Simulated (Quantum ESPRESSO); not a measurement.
## Bilayer T-MoS2: surface electronic structure

Aim: the bands that angle-resolved photoemission would see on bilayer T-MoS2, and the vacuum level.

Calculated with Quantum ESPRESSO 7.5; DFT, PBE, plane waves, ultrasoft GBRV pseudopotentials, scalar-relativistic.

The database entry behind the starting cell has ideal inner coordinates that were not refined, so it need not match the best structure at ambient conditions.

## (1) The starting structure

It takes space group R-3m (No. 166, trigonal). The conventional cell has a = 3.171 Å, b = 3.171 Å, c = 18.345 Å, α = 90.00°, β = 90.00°, γ = 120.00°. Nearest to Mo lie 6 S at 2.39 Å. S has 3 Mo at 2.39 Å nearest. Farther neighbours and most contacts between anions are not listed.

Coordinates:

```cif
data_structure
_symmetry_space_group_name_H-M 'R-3m:H'
_symmetry_Int_Tables_number 166
_cell_length_a 3.1710
_cell_length_b 3.1710
_cell_length_c 18.3450
_cell_angle_alpha 90.000
_cell_angle_beta 90.000
_cell_angle_gamma 120.000
_cell_volume 159.75
loop_
_atom_site_label
_atom_site_type_symbol
_atom_site_symmetry_multiplicity
_atom_site_Wyckoff_symbol
_atom_site_fract_x
_atom_site_fract_y
_atom_site_fract_z
_atom_site_occupancy
Mo1 Mo 3 a 0.00000 0.00000 0.00000 1
S1 S 6 c 0.33333 0.66667 0.91667 1
```

## (2) The crystal that the slab is cut from

The crystal itself, as given and without relaxation, is the reference for what the surface changes.

scf.in reads:

```
&control
  calculation = 'scf'
  prefix = 'pes'
  outdir = './tmp'
  pseudo_dir = './pp'
  tprnfor = .true.
  tstress = .true.
/
&system
  ibrav = 0
  nat = 3
  ntyp = 2
  ecutwfc = 40.0
  ecutrho = 200.0
  occupations = 'smearing'
  nbnd = 17
  smearing = 'fd'
  degauss = 0.00147
/
&electrons
  conv_thr = 1.8e-08
  mixing_beta = 0.5
  electron_maxstep = 120
/
ATOMIC_SPECIES
Mo 95.9500 mo_pbe_v1.uspp.F.UPF
S 32.0600 s_pbe_v1.4.uspp.F.UPF
CELL_PARAMETERS angstrom
 1.585500000 0.915388852 6.114996667
 -1.585500000 0.915388852 6.114996667
 0.000000000 -1.830777704 6.114996667
ATOMIC_POSITIONS crystal
Mo 0.000000000 0.000000000 0.000000000
S 0.250000000 0.250000000 0.250000000
S 0.750000000 0.750000000 0.750000000
K_POINTS automatic
8 8 8 0 0 0
```

Started as:

```console
$ OMP_NUM_THREADS=1 mpirun -n 4 pw.x -nk 4 -in scf.in > scf.out
```

The program printed:

```text
Program PWSCF v.7.5 starts

     This program is part of the open-source Quantum ESPRESSO suite
     for quantum simulation of materials; please cite
         "P. Giannozzi et al., J. Phys.:Condens. Matter 21 395502 (2009);
         "P. Giannozzi et al., J. Phys.:Condens. Matter 29 465901 (2017);
         "P. Giannozzi et al., J. Chem. Phys. 152 154105 (2020);
          URL
     in publications or presentations arising from this work. More details at

     Parallel version (MPI & OpenMP), running on       4 processor cores
     Number of MPI processes:                 4
     Threads/MPI process:                     1

     MPI processes distributed on     1 nodes
     256204 MiB available memory on the printing compute node when the environment starts

     Current dimensions of program PWSCF are:
     Max number of different atomic species (ntypx) = 10
     Max number of k-points (npk) =  40000
     Max angular momentum in pseudopotentials (lmaxx) =  4
     Message from routine setup:
     using ibrav=0 with symmetry is DISCOURAGED, use correct ibrav instead

     K-points division:     npool     =       4
     Subspace diagonalization in iterative solution of the eigenvalue problem:
     a serial algorithm will be used

     G-vector sticks info
     --------------------
     sticks:   dense  smooth     PW     G-vecs:    dense   smooth      PW
     Sum        1117     895    305                17219    12257    2427

     Using Slab Decomposition

     bravais-lattice index     =            0
     lattice parameter (alat)  =      12.0625  a.u.
     unit-cell volume          =     359.3486 (a.u.)^3
     number of atoms/cell      =            3
     number of atomic types    =            2
     number of electrons       =        26.00
     number of Kohn-Sham states=           17
     kinetic-energy cutoff     =      40.0000  Ry
     charge density cutoff     =     200.0000  Ry
     scf convergence threshold =      1.8E-08
     mixing beta               =       0.5000
     number of iterations used =            8  plain     mixing
     Exchange-correlation=  SLA  PW   PBX  PBC
                           (   1   4   3   4   0   0   0)

     celldm(1)=  12.062454  celldm(2)=   0.000000  celldm(3)=   0.000000
     celldm(4)=   0.000000  celldm(5)=   0.000000  celldm(6)=   0.000000

     crystal axes: (cart. coord. in units of alat)
               a(1) = (   0.248387   0.143406   0.957987 )
               a(2) = (  -0.248387   0.143406   0.957987 )
               a(3) = (   0.000000  -0.286813   0.957987 )

     reciprocal axes: (cart. coord. in units 2 pi/alat)
               b(1) = (  2.012985  1.162197  0.347952 )
               b(2) = ( -2.012985  1.162197  0.347952 )
               b(3) = (  0.000000 -2.324395  0.347952 )

     PseudoPot. # 1 for Mo read from file:
     ./pp/mo_pbe_v1.uspp.F.UPF
     Pseudo is Ultrasoft + core correction, Zval = 14.0
     Generated by new atomic code, or converted to UPF format
     Using radial grid of  889 points,  6 beta functions with:
                l(1) =   0
                l(2) =   0
                l(3) =   1
                l(4) =   1
                l(5) =   2
                l(6) =   2
     Q(r) pseudized with  6 coefficients,  rinner =    1.000   1.000   1.000
                                                       1.000   1.000

     PseudoPot. # 2 for S  read from file:
     ./pp/s_pbe_v1.4.uspp.F.UPF
     Pseudo is Ultrasoft + core correction, Zval =  6.0
     Generated by new atomic code, or converted to UPF format
     Using radial grid of  907 points,  6 beta functions with:
                l(1) =   0
                l(2) =   0
                l(3) =   1
                l(4) =   1
                l(5) =   2
                l(6) =   2
     Q(r) pseudized with  8 coefficients,  rinner =    1.300   1.300   1.300
                                                       1.300   1.300

     atomic species   valence    mass     pseudopotential
     Mo               14.00    95.95000     Mo( 1.00)
     S                 6.00    32.06000     S ( 1.00)

     12 Sym. Ops., with inversion, found

   Cartesian axes

     site n.     atom                  positions (alat units)
         1        Mo     tau(   1) = (   0.0000000   0.0000000   0.0000000  )
         2        S      tau(   2) = (   0.0000000   0.0000000   0.7184899  )
         3        S      tau(   3) = (   0.0000000  -0.0000000   2.1554698  )

     number of k points=    65  Fermi-Dirac smearing, width (Ry)=  0.0015
                       cart. coord. in units 2pi/alat
        k(    1) = (   0.0000000   0.0000000   0.0000000), wk =   0.0039062
        k(    2) = (   0.0000000  -0.2905494   0.0434940), wk =   0.0234375
        k(    3) = (   0.0000000  -0.5810987   0.0869880), wk =   0.0234375
        k(    4) = (   0.0000000  -0.8716481   0.1304820), wk =   0.0234375
        k(    5) = (  -0.0000000   1.1621975  -0.1739760), wk =   0.0117188
        k(    6) = (  -0.2516231  -0.1452747   0.0869880), wk =   0.0234375
        k(    7) = (  -0.2516231  -0.4358241   0.1304820), wk =   0.0468750
        k(    8) = (  -0.2516231  -0.7263734   0.1739760), wk =   0.0468750
        k(    9) = (  -0.2516231   1.3074722  -0.1304820), wk =   0.0468750
        k(   10) = (  -0.2516231   1.0169228  -0.0869880), wk =   0.0468750
        k(   11) = (  -0.2516231   0.7263734  -0.0434940), wk =   0.0468750
        k(   12) = (  -0.2516231   0.4358241   0.0000000), wk =   0.0234375
        k(   13) = (  -0.5032463  -0.2905494   0.1739760), wk =   0.0234375
        k(   14) = (  -0.5032463  -0.5810987   0.2174700), wk =   0.0468750
        k(   15) = (  -0.5032463   1.4527468  -0.0869880), wk =   0.0468750
        k(   16) = (  -0.5032463   1.1621975  -0.0434940), wk =   0.0468750
[...]
k(   58) = (   1.5097388   0.2905494  -0.1739760), wk =   0.0234375
        k(   59) = (   1.2581157   0.7263734  -0.1739760), wk =   0.0234375
        k(   60) = (   0.0000000   0.0000000   0.3914460), wk =   0.0078125
        k(   61) = (  -0.0000000   2.0338456   0.0869880), wk =   0.0234375
        k(   62) = (  -0.0000000   1.7432962   0.1304820), wk =   0.0234375
        k(   63) = (   1.7613619   1.0169228  -0.2174700), wk =   0.0234375
        k(   64) = (   1.7613619   0.7263734  -0.1739760), wk =   0.0234375
        k(   65) = (  -0.0000000   0.0000000  -0.5219280), wk =   0.0039062

     Dense  grid:    17219 G-vectors     FFT dimensions: (  60,  60,  60)

     Smooth grid:    12257 G-vectors     FFT dimensions: (  50,  50,  50)

     Estimated max dynamical RAM per process >      46.48 MB

[...]
k =-0.2516-0.4358 0.1305 (  1530 PWs)   bands (ev):

   -50.4949 -24.6511 -24.5460 -24.5390  -3.1643  -2.1800   5.1660   6.0753
     7.0642   8.1313   8.3693   9.5528  10.3249  11.6703  12.0274  13.9613
    14.5255

          k =-0.2516-0.7264 0.1740 (  1530 PWs)   bands (ev):

   -50.4807 -24.7756 -24.5887 -24.5142  -2.4714  -1.9596   5.3481   5.7919
     6.5681   7.1682   8.1624   8.7810  10.3327  11.8911  12.7397  13.6150
    15.2822

          k =-0.2516 1.3075-0.1305 (  1538 PWs)   bands (ev):

[...]
15.4142

          k =-0.2516 1.0169-0.0870 (  1542 PWs)   bands (ev):

[...]
15.6756

          k =-0.2516 0.7264-0.0435 (  1535 PWs)   bands (ev):

[...]
15.5790

          k =-0.2516 0.4358 0.0000 (  1530 PWs)   bands (ev):

[...]
14.5804

          k =-0.5032-0.2905 0.1740 (  1531 PWs)   bands (ev):

[...]
14.5751

          k =-0.5032-0.5811 0.2175 (  1530 PWs)   bands (ev):

[...]
15.5389

          k =-0.5032 1.4527-0.0870 (  1543 PWs)   bands (ev):

[...]
15.5911

          k =-0.5032 1.1622-0.0435 (  1553 PWs)   bands (ev):

[...]
15.2772

          k =-0.5032 0.8716 0.0000 (  1544 PWs)   bands (ev):

[...]
k =-0.7549-0.4358 0.2610 (  1537 PWs)   bands (ev):

[...]
k =-0.7549 1.5980-0.0435 (  1542 PWs)   bands (ev):

[...]
k =-0.7549 1.3075 0.0000 (  1548 PWs)   bands (ev):

[...]
k = 1.0065 0.5811-0.3480 (  1546 PWs)   bands (ev):

[...]
k = 0.0000 0.0000 0.1305 (  1502 PWs)   bands (ev):

[...]
k = 0.0000-0.2905 0.1740 (  1521 PWs)   bands (ev):

[...]
k = 0.0000-0.5811 0.2175 (  1527 PWs)   bands (ev):

[...]
k =-0.0000 1.4527-0.0870 (  1526 PWs)   bands (ev):

[...]
k =-0.0000 1.1622-0.0435 (  1527 PWs)   bands (ev):

[...]
k =-0.0000 0.8716 0.0000 (  1524 PWs)   bands (ev):

[...]
k =-0.0000 0.5811 0.0435 (  1530 PWs)   bands (ev):

[...]
k =-0.2516-0.1453 0.2175 (  1520 PWs)   bands (ev):

[...]
k =-0.2516-0.4358 0.2610 (  1527 PWs)   bands (ev):

[...]
k =-0.2516 1.5980-0.0435 (  1530 PWs)   bands (ev):

[...]
k =-0.2516 1.3075 0.0000 (  1541 PWs)   bands (ev):

[...]
k =-0.2516 1.0169 0.0435 (  1541 PWs)   bands (ev):

[...]
k =-0.2516 0.7264 0.0870 (  1534 PWs)   bands (ev):

[...]
k =-0.5032-0.2905 0.3045 (  1524 PWs)   bands (ev):

[...]
k =-0.5032 1.7433 0.0000 (  1535 PWs)   bands (ev):

[...]
k =-0.5032 1.4527 0.0435 (  1549 PWs)   bands (ev):

[...]
k =-0.5032 1.1622 0.0870 (  1553 PWs)   bands (ev):

[...]
k =-0.5032 0.8716 0.1305 (  1537 PWs)   bands (ev):

[...]
k = 1.2581 0.7264-0.3045 (  1542 PWs)   bands (ev):

[...]
k = 1.2581 0.4358-0.2610 (  1547 PWs)   bands (ev):

[...]
k = 1.2581 0.1453-0.2175 (  1554 PWs)   bands (ev):

[...]
k = 1.2581-0.1453-0.1740 (  1550 PWs)   bands (ev):

[...]
k = 1.0065 0.5811-0.2175 (  1539 PWs)   bands (ev):

[...]
k = 1.0065 0.2905-0.1740 (  1546 PWs)   bands (ev):

[...]
k = 0.7549 0.4358-0.1305 (  1530 PWs)   bands (ev):

[...]
k = 0.0000 0.0000 0.2610 (  1496 PWs)   bands (ev):

[...]
k = 0.0000-0.2905 0.3045 (  1528 PWs)   bands (ev):

[...]
k =-0.0000 1.7433 0.0000 (  1528 PWs)   bands (ev):

[...]
k =-0.0000 1.4527 0.0435 (  1536 PWs)   bands (ev):

[...]
k =-0.0000 1.1622 0.0870 (  1536 PWs)   bands (ev):

[...]
k =-0.2516-0.1453 0.3480 (  1527 PWs)   bands (ev):

[...]
k =-0.2516 1.8886 0.0435 (  1528 PWs)   bands (ev):

[...]
k =-0.2516 1.5980 0.0870 (  1531 PWs)   bands (ev):

[...]
k =-0.2516 1.3075 0.1305 (  1541 PWs)   bands (ev):

[...]
k = 1.5097 0.8716-0.2610 (  1531 PWs)   bands (ev):

[...]
k = 1.5097 0.5811-0.2175 (  1530 PWs)   bands (ev):

[...]
k = 1.5097 0.2905-0.1740 (  1544 PWs)   bands (ev):

[...]
15.2033

          k = 1.2581 0.7264-0.1740 (  1536 PWs)   bands (ev):

[...]
15.1157

          k = 0.0000 0.0000 0.3914 (  1521 PWs)   bands (ev):

[...]
14.7677

          k =-0.0000 2.0338 0.0870 (  1525 PWs)   bands (ev):

[...]
14.7050

          k =-0.0000 1.7433 0.1305 (  1524 PWs)   bands (ev):

   -50.4908 -24.6987 -24.5443 -24.5349  -2.7839  -2.3499   5.2730   6.4207
     6.7643   7.3457   8.7724   9.1254   9.8919  12.0619  12.4131  13.8736
    14.7555

          k = 1.7614 1.0169-0.2175 (  1523 PWs)   bands (ev):

   -50.5050 -24.5642 -24.5575 -24.5121  -3.4067  -2.5957   5.4946   6.1399
     7.2320   8.2436   8.9816   9.5624  10.5862  11.6038  11.9530  14.1138
    14.6788

          k = 1.7614 0.7264-0.1740 (  1530 PWs)   bands (ev):

   -50.4949 -24.6511 -24.5461 -24.5391  -2.9463  -2.4583   5.5565   6.0560
     7.0925   8.0139   8.0280   9.1997  10.6298  11.4409  12.5257  14.1548
    14.2379

          k =-0.0000 0.0000-0.5219 (  1536 PWs)   bands (ev):

   -50.5108 -24.5758 -24.4986 -24.4986  -3.6510  -2.6819   5.2101   7.0974
     7.0974   7.4004  10.2704  10.2704  10.9275  10.9275  11.2484  14.7845
    14.7845

     the Fermi energy is    11.2930 ev

!    total energy              =    -187.66371702 Ry
     estimated scf accuracy    <       0.00000002 Ry
     smearing contrib. (-TS)   =      -0.00016083 Ry
     internal energy E=F+TS    =    -187.66355619 Ry

     The total energy is F=E-TS. E is the sum of the following terms:
     one-electron contribution =     -86.56759807 Ry
     hartree contribution      =      54.54515844 Ry
     xc contribution           =     -36.35719365 Ry
     ewald contribution        =    -119.28392291 Ry

     convergence has been achieved in   8 iterations

     Forces acting on atoms (cartesian axes, Ry/au):

     atom    1 type  1   force =     0.00000000    0.00000000    0.00000000
     atom    2 type  2   force =     0.00000000    0.00000000   -0.03792010
     atom    3 type  2   force =    -0.00000000   -0.00000000    0.03792010

     Total force =     0.053627     Total SCF correction =     0.000316

     Computing stress (Cartesian axis) and pressure

          total   stress  (Ry/bohr**3)                   (kbar)     P=       76.40
   0.00043088   0.00000000  -0.00000000           63.38        0.00       -0.00
  -0.00000000   0.00043088   0.00000000           -0.00       63.38        0.00
   0.00000000  -0.00000000   0.00069639            0.00       -0.00      102.44

     XML data file, charge density, pseudopotentials, collected wavefunctions

     Called by init_run:

     Called by electrons:

     Called by c_bands:

     Called by *egterg:

     Called by h_psi:
                                        0.00s GPU  (     556 calls)

     General routines

     Parallel routines

=------------------------------------------------------------------------------=
   JOB DONE.
=------------------------------------------------------------------------------=
```

Run time: 23 s. Hardware: 4 MPI ranks of AMD EPYC 7R43, shared host; 89 s of CPU time.

This step gave:

```
free energy  : -2553.2949 eV
Fermi energy : 11.29 eV
pressure     : 7.640 GPa
```

The run ends at a pressure of 7.64 GPa, with forces up to 0.97 eV/Å.

(Continued in part 2 of 7.)

[Logs are printed without paths, hosts, clocks, repeated set-up lines and the standing remarks that a program may print on its own settings, such as how far it seeks lower states.]

[Hosts, paths, dates, database ids (printed as entryN), source tags and the programs' standing remarks are cut or masked in the printed files.]

[Maps of the electrostatic potential energy from the unnamed code leave out the sawtooth potential of an applied field or a dipole correction, so their vacuum need not be flat; work functions include it.]
